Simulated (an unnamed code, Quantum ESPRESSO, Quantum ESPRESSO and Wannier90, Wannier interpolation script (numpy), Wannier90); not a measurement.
## MnO: anomalous Hall and Nernst conductivities from Wannier functions

Wanted: a Wannier model of MnO with spin–orbit coupling, checked against the run, and its Hall response.

Main program and level: Quantum ESPRESSO and Wannier90; PBE, plane waves, spinors with spin–orbit coupling; Wannier interpolation.

### Step 1. The starting structure

It takes space group Fm-3m (No. 225, cubic). Conventional cell: a = 4.446 Å, b = 4.446 Å, c = 4.446 Å, α = 90.00°, β = 90.00°, γ = 90.00°. Nearest to Mn lie 6 O at 2.22 Å. O has 6 Mn at 2.22 Å nearest. Farther neighbours and most contacts between anions are not listed.

The cell is taken from the Crystallography Open Database. 

### Step 2. The state with spin–orbit coupling

Anomalous and spin Hall currents need spin–orbit coupling here, so the states are spinors from the start. The run fixes the density and the energy scale for the windows of the Wannier step. With the coupling on, the direction of the moments lowers the symmetry and decides which components may be finite.

Starting order: parallel moments, majority spin along (0.00, 0.00, 1.00).

Contents of scf.in:

```
&control
  calculation = 'scf', prefix = 'w', outdir = './tmp', pseudo_dir = './pseudo'
/
&system
  ibrav = 0, nat = 2, ntyp = 2
  ecutwfc = 66
  occupations = 'smearing', smearing = 'fd', degauss = 0.003675
  nbnd = 31
  noncolin = .true., lspinorb = .true.
  starting_magnetization(1) = 0.450, angle1(1) = 0.0000, angle2(1) = 0.0000
/
&electrons
  conv_thr = 1e-09, mixing_beta = 0.2, mixing_mode = 'plain', electron_maxstep = 100
/
CELL_PARAMETERS angstrom
 0.00000000 2.22300000 2.22300000
 2.22300000 0.00000000 2.22300000
 2.22300000 2.22300000 0.00000000
ATOMIC_SPECIES
 Mn 1.0 Mn.upf
 O 1.0 O.upf
ATOMIC_POSITIONS crystal
 Mn 0.00000000 0.00000000 0.00000000
 O 0.50000000 0.50000000 0.50000000
K_POINTS automatic
 8 8 8 0 0 0
```

Launch:

```sh
> OMP_NUM_THREADS=1 mpirun -n 2 pw.x -nk 2 -in scf.in > scf.out
```

The program printed:

```text
[excerpt: banner, timings and solver notes left out]
Program PWSCF v.7.5 starts
     bravais-lattice index     =            0
     lattice parameter (alat)  =       5.9409  a.u.
     unit-cell volume          =     148.2672 (a.u.)^3
     number of atoms/cell      =            2
     number of atomic types    =            2
     number of electrons       =        21.00
     number of Kohn-Sham states=           31
     kinetic-energy cutoff     =      66.0000  Ry
     charge density cutoff     =     264.0000  Ry
     scf convergence threshold =      1.0E-09
     mixing beta               =       0.2000
     number of iterations used =            8  plain     mixing
     Exchange-correlation= PBE
                           (   1   4   3   4   0   0   0)
     Noncollinear calculation with spin-orbit
     celldm(1)=   5.940915  celldm(2)=   0.000000  celldm(3)=   0.000000
     celldm(4)=   0.000000  celldm(5)=   0.000000  celldm(6)=   0.000000
     crystal axes: (cart. coord. in units of alat)
               a(1) = (   0.000000   0.707107   0.707107 )
               a(2) = (   0.707107   0.000000   0.707107 )
               a(3) = (   0.707107   0.707107   0.000000 )
     reciprocal axes: (cart. coord. in units 2 pi/alat)
               b(1) = ( -0.707107  0.707107  0.707107 )
               b(2) = (  0.707107 -0.707107  0.707107 )
               b(3) = (  0.707107  0.707107 -0.707107 )
     PseudoPot. # 1 for Mn read from file:
     ./pseudo/Mn.upf
     Pseudo is Norm-conserving + core correction, Zval = 15.0
     Generated using ONCVPSP code by D. R. Hamann
     PseudoPot. # 2 for O  read from file:
     ./pseudo/O.upf
     Pseudo is Norm-conserving + core correction, Zval =  6.0
     Generated using ONCVPSP code by D. R. Hamann
     atomic species   valence    mass     pseudopotential
     Mn               15.00     1.00000     Mn( 1.00)
     O                 6.00     1.00000     O ( 1.00)
     16 Sym. Ops., with inversion, found
   Cartesian axes
     site n.     atom                  positions (alat units)
         1        Mn     tau(   1) = (   0.0000000   0.0000000   0.0000000  )
         2        O      tau(   2) = (   0.7071068   0.7071068   0.7071068  )
     number of k points=    59  Fermi-Dirac smearing, width (Ry)=  0.0037
                       cart. coord. in units 2pi/alat
        k(    1) = (   0.0000000   0.0000000   0.0000000), wk =   0.0019531
        k(    2) = (   0.0883883   0.0883883  -0.0883883), wk =   0.0156250
[... cut ...]
          k = 0.5303 0.0000-0.3536 (  1342 PWs)   bands (ev):
   -68.2564 -63.8167 -37.6439 -37.2290 -36.7421 -32.7808 -32.3603 -32.0190
    -5.7975  -5.3513   6.2769   7.0816   7.1620   7.4427   7.8947   8.5607
    10.8315  10.8632  11.3509  11.6441  12.8967  14.9484  15.0573  15.8376
    15.9204  16.8495  19.9779  21.2025  21.4529  21.7367  22.8864
          k = 0.1768-0.0000-0.7071 (  1334 PWs)   bands (ev):
   -68.2558 -63.8159 -37.6344 -37.2542 -36.7317 -32.7692 -32.3918 -32.0062
    -5.8241  -5.3692   6.5660   7.1944   7.7479   7.7952   8.5652   8.6380
    10.0469  11.2168  11.2796  11.3078  11.9470  13.5003  15.7346  15.7886
    16.0580  16.1677  19.2409  21.0704  21.2654  22.3768  22.7549
          k =-0.0000-0.7071 0.1768 (  1334 PWs)   bands (ev):
   -68.2558 -63.8159 -37.6474 -37.2272 -36.7461 -32.7851 -32.3577 -32.0240
    -5.8241  -5.3692   6.5660   7.1945   7.7486   7.7946   8.5680   8.6354
    10.0473  11.2294  11.2337  11.3412  11.9463  13.5012  15.7276  15.7909
    16.0615  16.1682  19.2409  21.0704  21.2653  22.3770  22.7549
          k =-0.0000-0.7071 0.3536 (  1348 PWs)   bands (ev):
   -68.2558 -63.8160 -37.6479 -37.2284 -36.7467 -32.7856 -32.3594 -32.0249
    -5.7747  -5.3244   6.9757   6.9829   7.2114   7.7362   7.7462   8.2250
    10.8635  10.9059  11.2305  11.3499  12.4059  14.8365  14.8754  15.7507
    16.0543  16.5212  20.4474  21.6509  21.6738  22.2397  23.0967
     the Fermi energy is    13.4211 ev
!    total energy              =    -250.85372018 Ry
     estimated scf accuracy    <          3.9E-10 Ry
     smearing contrib. (-TS)   =      -0.00032179 Ry
     internal energy E=F+TS    =    -250.85339840 Ry
     The total energy is F=E-TS. E is the sum of the following terms:
     one-electron contribution =    -103.48518321 Ry
     hartree contribution      =      63.56734326 Ry
     xc contribution           =     -45.15991595 Ry
     ewald contribution        =    -165.77564249 Ry
     total magnetization       =     0.00     0.00     4.84 Bohr mag/cell
     absolute magnetization    =     4.84 Bohr mag/cell
     convergence has been achieved in  13 iterations
     XML data file, charge density, pseudopotentials, collected wavefunctions
     Called by init_run:
     Called by electrons:
     Called by c_bands:
     Called by *egterg:
     Called by h_psi:
                                        0.00s GPU  (    1379 calls)
     General routines
     Parallel routines
=------------------------------------------------------------------------------=
   JOB DONE.
=------------------------------------------------------------------------------=
=------------------------------------------------------------------------------=
   JOB DONE.
=------------------------------------------------------------------------------=
```

Wall time 42 s (2 MPI ranks of Arm Neoverse V1, shared host); 84 s of CPU time.

Read from the output:

* Fermi energy: 13.42 eV
* magnetization: 0, 0, 4.84 μB
* absolute magnetization: 4.84 μB

Spin moment in the sphere by atom:

| atom | x (μB) | y (μB) | z (μB) | size |
| --- | --- | --- | --- | --- |
| Mn1 | 0.00 | 0.00 | 4.10 | 4.10 |
| O2 | 0.00 | 0.00 | 0.25 | 0.25 |

The run ends ferromagnetic, in the typed pattern.

### Step 3. States along a path

A path that lies mostly off the mesh serves as the test of the interpolation.

Contents of bands.in:

```
&control
  calculation = 'bands', prefix = 'w', outdir = './tmp', pseudo_dir = './pseudo', verbosity = 'low'
/
&system
  ibrav = 0, nat = 2, ntyp = 2
  ecutwfc = 66
  occupations = 'smearing', smearing = 'fd', degauss = 0.003675
  nbnd = 31
  noncolin = .true., lspinorb = .true.
  starting_magnetization(1) = 0.450, angle1(1) = 0.0000, angle2(1) = 0.0000
/
&electrons
  conv_thr = 1e-09, mixing_beta = 0.2, mixing_mode = 'plain', electron_maxstep = 100, diago_full_acc = .true.
/
CELL_PARAMETERS angstrom
 0.00000000 2.22300000 2.22300000
 2.22300000 0.00000000 2.22300000
 2.22300000 2.22300000 0.00000000
ATOMIC_SPECIES
 Mn 1.0 Mn.upf
 O 1.0 O.upf
ATOMIC_POSITIONS crystal
 Mn 0.00000000 0.00000000 0.00000000
 O 0.50000000 0.50000000 0.50000000
K_POINTS crystal_b
6
 0.00000000 0.00000000 0.00000000 10
 0.50000000 0.00000000 0.50000000 10
 0.62500000 0.25000000 0.62500000 10
 0.37500000 0.37500000 0.75000000 10
 0.00000000 0.00000000 0.00000000 10
 0.50000000 0.50000000 0.50000000 10
```

Launch:

```sh
> OMP_NUM_THREADS=1 mpirun -n 2 pw.x -nk 2 -in bands.in > bands.out
```

The program printed:

```text
[excerpt: banner, timings and solver notes left out]
[banner, memory and clock lines left out]
     bravais-lattice index     =            0
     lattice parameter (alat)  =       5.9409  a.u.
     unit-cell volume          =     148.2672 (a.u.)^3
     number of atoms/cell      =            2
     number of atomic types    =            2
     number of electrons       =        21.00
     number of Kohn-Sham states=           31
     kinetic-energy cutoff     =      66.0000  Ry
     charge density cutoff     =     264.0000  Ry
     Exchange-correlation= PBE
[...]
10.9657  10.9715  11.4046  13.5049  13.5092  15.4545  15.5566  15.5735
    16.8647  17.2017  17.2028  17.9248  21.2059  22.8144  25.3461
          k = 0.3536 0.3536 0.3536 (  1350 PWs)   bands (ev):
   -68.2576 -63.8181 -37.6361 -37.2301 -36.7316 -32.7720 -32.3620 -32.0056
    -5.8199  -5.3860   5.1380   6.0642   7.2652   7.2679   8.6152   8.6220
    10.9852  10.9910  11.4330  13.5518  13.5562  15.5114  15.5891  15.6064
    16.8923  17.2525  17.2536  17.9302  21.1372  22.7421  25.2485
     XML data file, pseudopotentials, collected wavefunctions
                                        0.00s GPU  (     973 calls)
                                        0.00s GPU  (     973 calls)
```

Wall time 19 s (2 MPI ranks).

### Step 4. Non-self-consistent run

This interface needs every point of a uniform mesh, without symmetry, and many empty states for the outer window.

Contents of nscf.in:

```
&control
  calculation = 'nscf', prefix = 'w', outdir = './tmp', pseudo_dir = './pseudo', verbosity = 'low'
/
&system
  ibrav = 0, nat = 2, ntyp = 2
  ecutwfc = 66
  occupations = 'smearing', smearing = 'fd', degauss = 0.003675
  nbnd = 40
  noncolin = .true., lspinorb = .true.
  starting_magnetization(1) = 0.450, angle1(1) = 0.0000, angle2(1) = 0.0000
  nosym = .true., noinv = .true.
/
&electrons
  conv_thr = 1e-09, mixing_beta = 0.2, mixing_mode = 'plain', electron_maxstep = 100, diago_full_acc = .true.
/
CELL_PARAMETERS angstrom
 0.00000000 2.22300000 2.22300000
 2.22300000 0.00000000 2.22300000
 2.22300000 2.22300000 0.00000000
ATOMIC_SPECIES
 Mn 1.0 Mn.upf
 O 1.0 O.upf
ATOMIC_POSITIONS crystal
 Mn 0.00000000 0.00000000 0.00000000
 O 0.50000000 0.50000000 0.50000000
K_POINTS crystal
125
 0.0000000000 0.0000000000 0.0000000000 0.00800000
 0.0000000000 0.0000000000 0.2000000000 0.00800000
 0.0000000000 0.0000000000 0.4000000000 0.00800000
 ... (the rest of the uniform mesh)
```

Launch:

```sh
> OMP_NUM_THREADS=1 mpirun -n 2 pw.x -nk 2 -in nscf.in > nscf.out
```

The program printed:

```text
[excerpt: banner, timings and solver notes left out]
[banner, memory and clock lines left out]
     bravais-lattice index     =            0
     lattice parameter (alat)  =       5.9409  a.u.
     unit-cell volume          =     148.2672 (a.u.)^3
     number of atoms/cell      =            2
     number of atomic types    =            2
     number of electrons       =        21.00
     number of Kohn-Sham states=           40
     kinetic-energy cutoff     =      66.0000  Ry
     charge density cutoff     =     264.0000  Ry
[...]
new r_m :   0.2917 (alat units)  1.7329 (a.u.) for type    2
     The potential is recalculated from file :
     ./tmp/w.save/charge-density
     Starting wfcs are   28 randomized atomic wfcs +   12 random wfcs
     Band Structure Calculation
     End of band structure calculation
     Number of k-points >= 100: set verbosity='high' to print the bands.
     the Fermi energy is    13.4183 ev
     (compare with:    13.4211 eV, computed in scf)
     XML data file, pseudopotentials, collected wavefunctions
                                        0.00s GPU  (    2118 calls)
                                        0.00s GPU  (    2118 calls)
```

Run time: 57 s. Hardware: 2 MPI ranks.

### Step 5. Overlaps, projections and spin matrices

Overlaps between neighbouring points give spreads and the position operator; the spin matrices serve the spin current.

Contents of pw2wan.in:

```
&inputpp
  outdir = './tmp', prefix = 'w', seedname = 'w'
  write_mmn = .true., write_amn = .true., write_spn = .true., spn_formatted = .true.
/
```

Launch:

```sh
> OMP_NUM_THREADS=1 mpirun -n 2 pw2wannier90.x -in pw2wan.in > pw2wannier90.out
```

The program printed:

```text
[excerpt: banner, timings and solver notes left out]
[banner, memory and clock lines left out]
     Reading nscf_save data
     ./tmp/w.save/
     IMPORTANT: XC functional enforced from input :
     Exchange-correlation= PBE
                           (   1   4   3   4   0   0   0)
     Any further DFT definition will be discarded
     Please, verify this is what you really want
     Check: negative core charge=   -0.000012
     Reading collected, re-writing distributed wavefunctions
      Spin CASE ( non-collinear )
  Wannier mode is: standalone
  -----------------
[...]
0.000000    0.000000    0.000000  0  1  1    1.000000
[... cut ...]
  *** Compute  A projections
  Number of local k points =      125
  AMN calculated
  ---------------
  *** Compute  M
  ---------------
  Number of local k points =      125
  MMN calculated
  ------------------
  *** Compute  Spin
  ------------------
  Number of local k points =      125
  SPIN calculated
  *** Orbital terms are not computed
  *** SHC terms are not computed
  ----------------
  *** Write bands
  ----------------
  *** Plot info is not printed
  *** Parity info is not printed
  ------------
  *** Stop pp
  ------------
     Internal routines:
     Internal routines:
```

Run time: 24 s. Hardware: 2 MPI ranks; 49 s of CPU time.

### Step 6. Wannier90

The subspace is chosen for smoothness across the zone with the frozen states kept; with no localisation steps the functions are the projections of the trial orbitals on that subspace.

Contents of w.win:

```
num_wann = 20
num_bands = 32
exclude_bands = 1-8
dis_win_max = 33.98
dis_froz_max = 14.88
dis_num_iter = 100
dis_conv_tol = 1e-7
dis_mix_ratio = 0.8
num_iter = 0
conv_tol = 1e-6
conv_window = 4
num_print_cycles = 50
guiding_centres = true
spinors = true
spn_formatted = true
write_u_matrices = true
begin projections
f=0.000000,0.000000,0.000000:s;d
f=0.500000,0.500000,0.500000:s;p
end projections
begin unit_cell_cart
ang
 0.00000000 2.22300000 2.22300000
 2.22300000 0.00000000 2.22300000
 2.22300000 2.22300000 0.00000000
end unit_cell_cart
begin atoms_frac
Mn 0.00000000 0.00000000 0.00000000
O 0.50000000 0.50000000 0.50000000
end atoms_frac
mp_grid = 5 5 5
begin kpoints
 0.0000000000 0.0000000000 0.0000000000
 0.0000000000 0.0000000000 0.2000000000
 0.0000000000 0.0000000000 0.4000000000
 ... (the rest of the uniform mesh)
end kpoints
```

Launch:

```sh
> OMP_NUM_THREADS=1 mpirun -n 2 wannier90.x w > wannier90.out
```

The program printed:

```text
[excerpt: banners, tables of k-points and intermediate centres left out]
                                    SYSTEM
                                    ------
                              Lattice Vectors (Ang)
                    a_1     0.000000   2.223000   2.223000
                    a_2     2.223000   0.000000   2.223000
                    a_3     2.223000   2.223000   0.000000
                   Unit Cell Volume:      21.97093  (Ang^3)
                        Reciprocal-Space Vectors (Ang^-1)
                    b_1    -1.413222   1.413222   1.413222
                    b_2     1.413222  -1.413222   1.413222
                    b_3     1.413222   1.413222  -1.413222
 *----------------------------------------------------------------------------*
 |   Site       Fractional Coordinate          Cartesian Coordinate (Ang)     |
 +----------------------------------------------------------------------------+
 | mn   1   0.00000   0.00000   0.00000   |    0.00000   0.00000   0.00000    |
 | o    1   0.50000   0.50000   0.50000   |    2.22300   2.22300   2.22300    |
 *----------------------------------------------------------------------------*
                                ------------
                                K-POINT GRID
                                ------------
             Grid size =  5 x  5 x  5      Total points =  125
 *---------------------------------- MAIN ------------------------------------*
 |  Number of Wannier Functions               :                20             |
 |  Number of Objective Wannier Functions     :                20             |
 |  Number of input Bloch states              :                32             |
[... cut ...]
[... further iterations ...]
             <<<      Delta < 1.000E-07  over  3 iterations     >>>
             <<< Disentanglement convergence criteria satisfied >>>
        Final Omega_I    13.13428157 (Ang^2)
 +----------------------------------------------------------------------------+
 Writing checkpoint file w.chk... done
 *------------------------------- WANNIERISE ---------------------------------*
[... further iterations ...]
 | Iter  Delta Spread     RMS Gradient      Spread (Ang^2)            |<-- CONV
 +--------------------------------------------------------------------+<-- CONV
 Initial State
      0     0.160E+02     0.0000000000       15.9725768950             <-- CONV
 Final State
  WF centre and spread    1  (  0.000000, -0.000000,  0.000000 )     2.04336110
  WF centre and spread    2  (  0.000000,  0.000000, -0.000000 )     2.13907592
  WF centre and spread    3  ( -0.000000, -0.000000,  0.000000 )     0.52155246
  WF centre and spread    4  (  0.000000, -0.000000, -0.000000 )     0.54508520
  WF centre and spread    5  ( -0.000000,  0.000000, -0.000000 )     0.58275762
  WF centre and spread    6  (  0.000000, -0.000000, -0.000000 )     0.72592092
  WF centre and spread    7  (  0.000000,  0.000000, -0.000000 )     0.58275762
  WF centre and spread    8  ( -0.000000,  0.000000, -0.000000 )     0.72592092
  WF centre and spread    9  (  0.000000,  0.000000, -0.000000 )     0.52157219
  WF centre and spread   10  (  0.000000,  0.000000,  0.000000 )     0.54516791
  WF centre and spread   11  ( -0.000000,  0.000000,  0.000000 )     0.58276612
  WF centre and spread   12  (  0.000000, -0.000000,  0.000000 )     0.72586190
  WF centre and spread   13  (  2.223000,  2.223000,  2.223000 )     0.55108198
  WF centre and spread   14  (  2.223000,  2.223000,  2.223000 )     0.57324078
  WF centre and spread   15  (  2.223000,  2.223000,  2.223000 )     0.80088129
  WF centre and spread   16  (  2.223000,  2.223000,  2.223000 )     0.73461015
  WF centre and spread   17  (  2.223000,  2.223000,  2.223000 )     0.80089277
  WF centre and spread   18  (  2.223000,  2.223000,  2.223000 )     0.73458865
  WF centre and spread   19  (  2.223000,  2.223000,  2.223000 )     0.80089277
  WF centre and spread   20  (  2.223000,  2.223000,  2.223000 )     0.73458865
  Sum of centres and spreads ( 17.784000, 17.784000, 17.784000 )    15.97257690
         Spreads (Ang^2)       Omega I      =    13.134281570
        ================       Omega D      =     0.000005232
                               Omega OD     =     2.838290093
    Final Spread (Ang^2)       Omega Total  =    15.972576895
 Writing checkpoint file w.chk... done
 *---------------------------------------------------------------------------*
 |                               PLOTTING                                    |
 *---------------------------------------------------------------------------*
 All done: wannier90 exiting
```

This step gave:

| Quantity | Value |
| --- | --- |
| gauge-invariant spread | 13.13 Å² |
| diagonal spread | 5.23e-6 Å² |
| off-diagonal spread | 2.838 Å² |
| total spread | 15.97 Å² |

[end of part 1 of 3]

[Logs and program files are shortened in this print: banners, set-up blocks, solver, clock and traceback lines can be left out without a mark of their own.]

[Logs are printed without paths, hosts, clocks, repeated set-up lines and the standing remarks that a program may print on its own settings, such as how far it seeks lower states.]

[Hosts, paths, dates, database ids (printed as entryN), source tags and the programs' standing remarks are cut or masked in the printed files.]

[Where a cell is said to come from a database of computed structures, the database is the Materials Project.]

[Lattice constants of own cells that a recipe calls measured were typed without a cited source.]
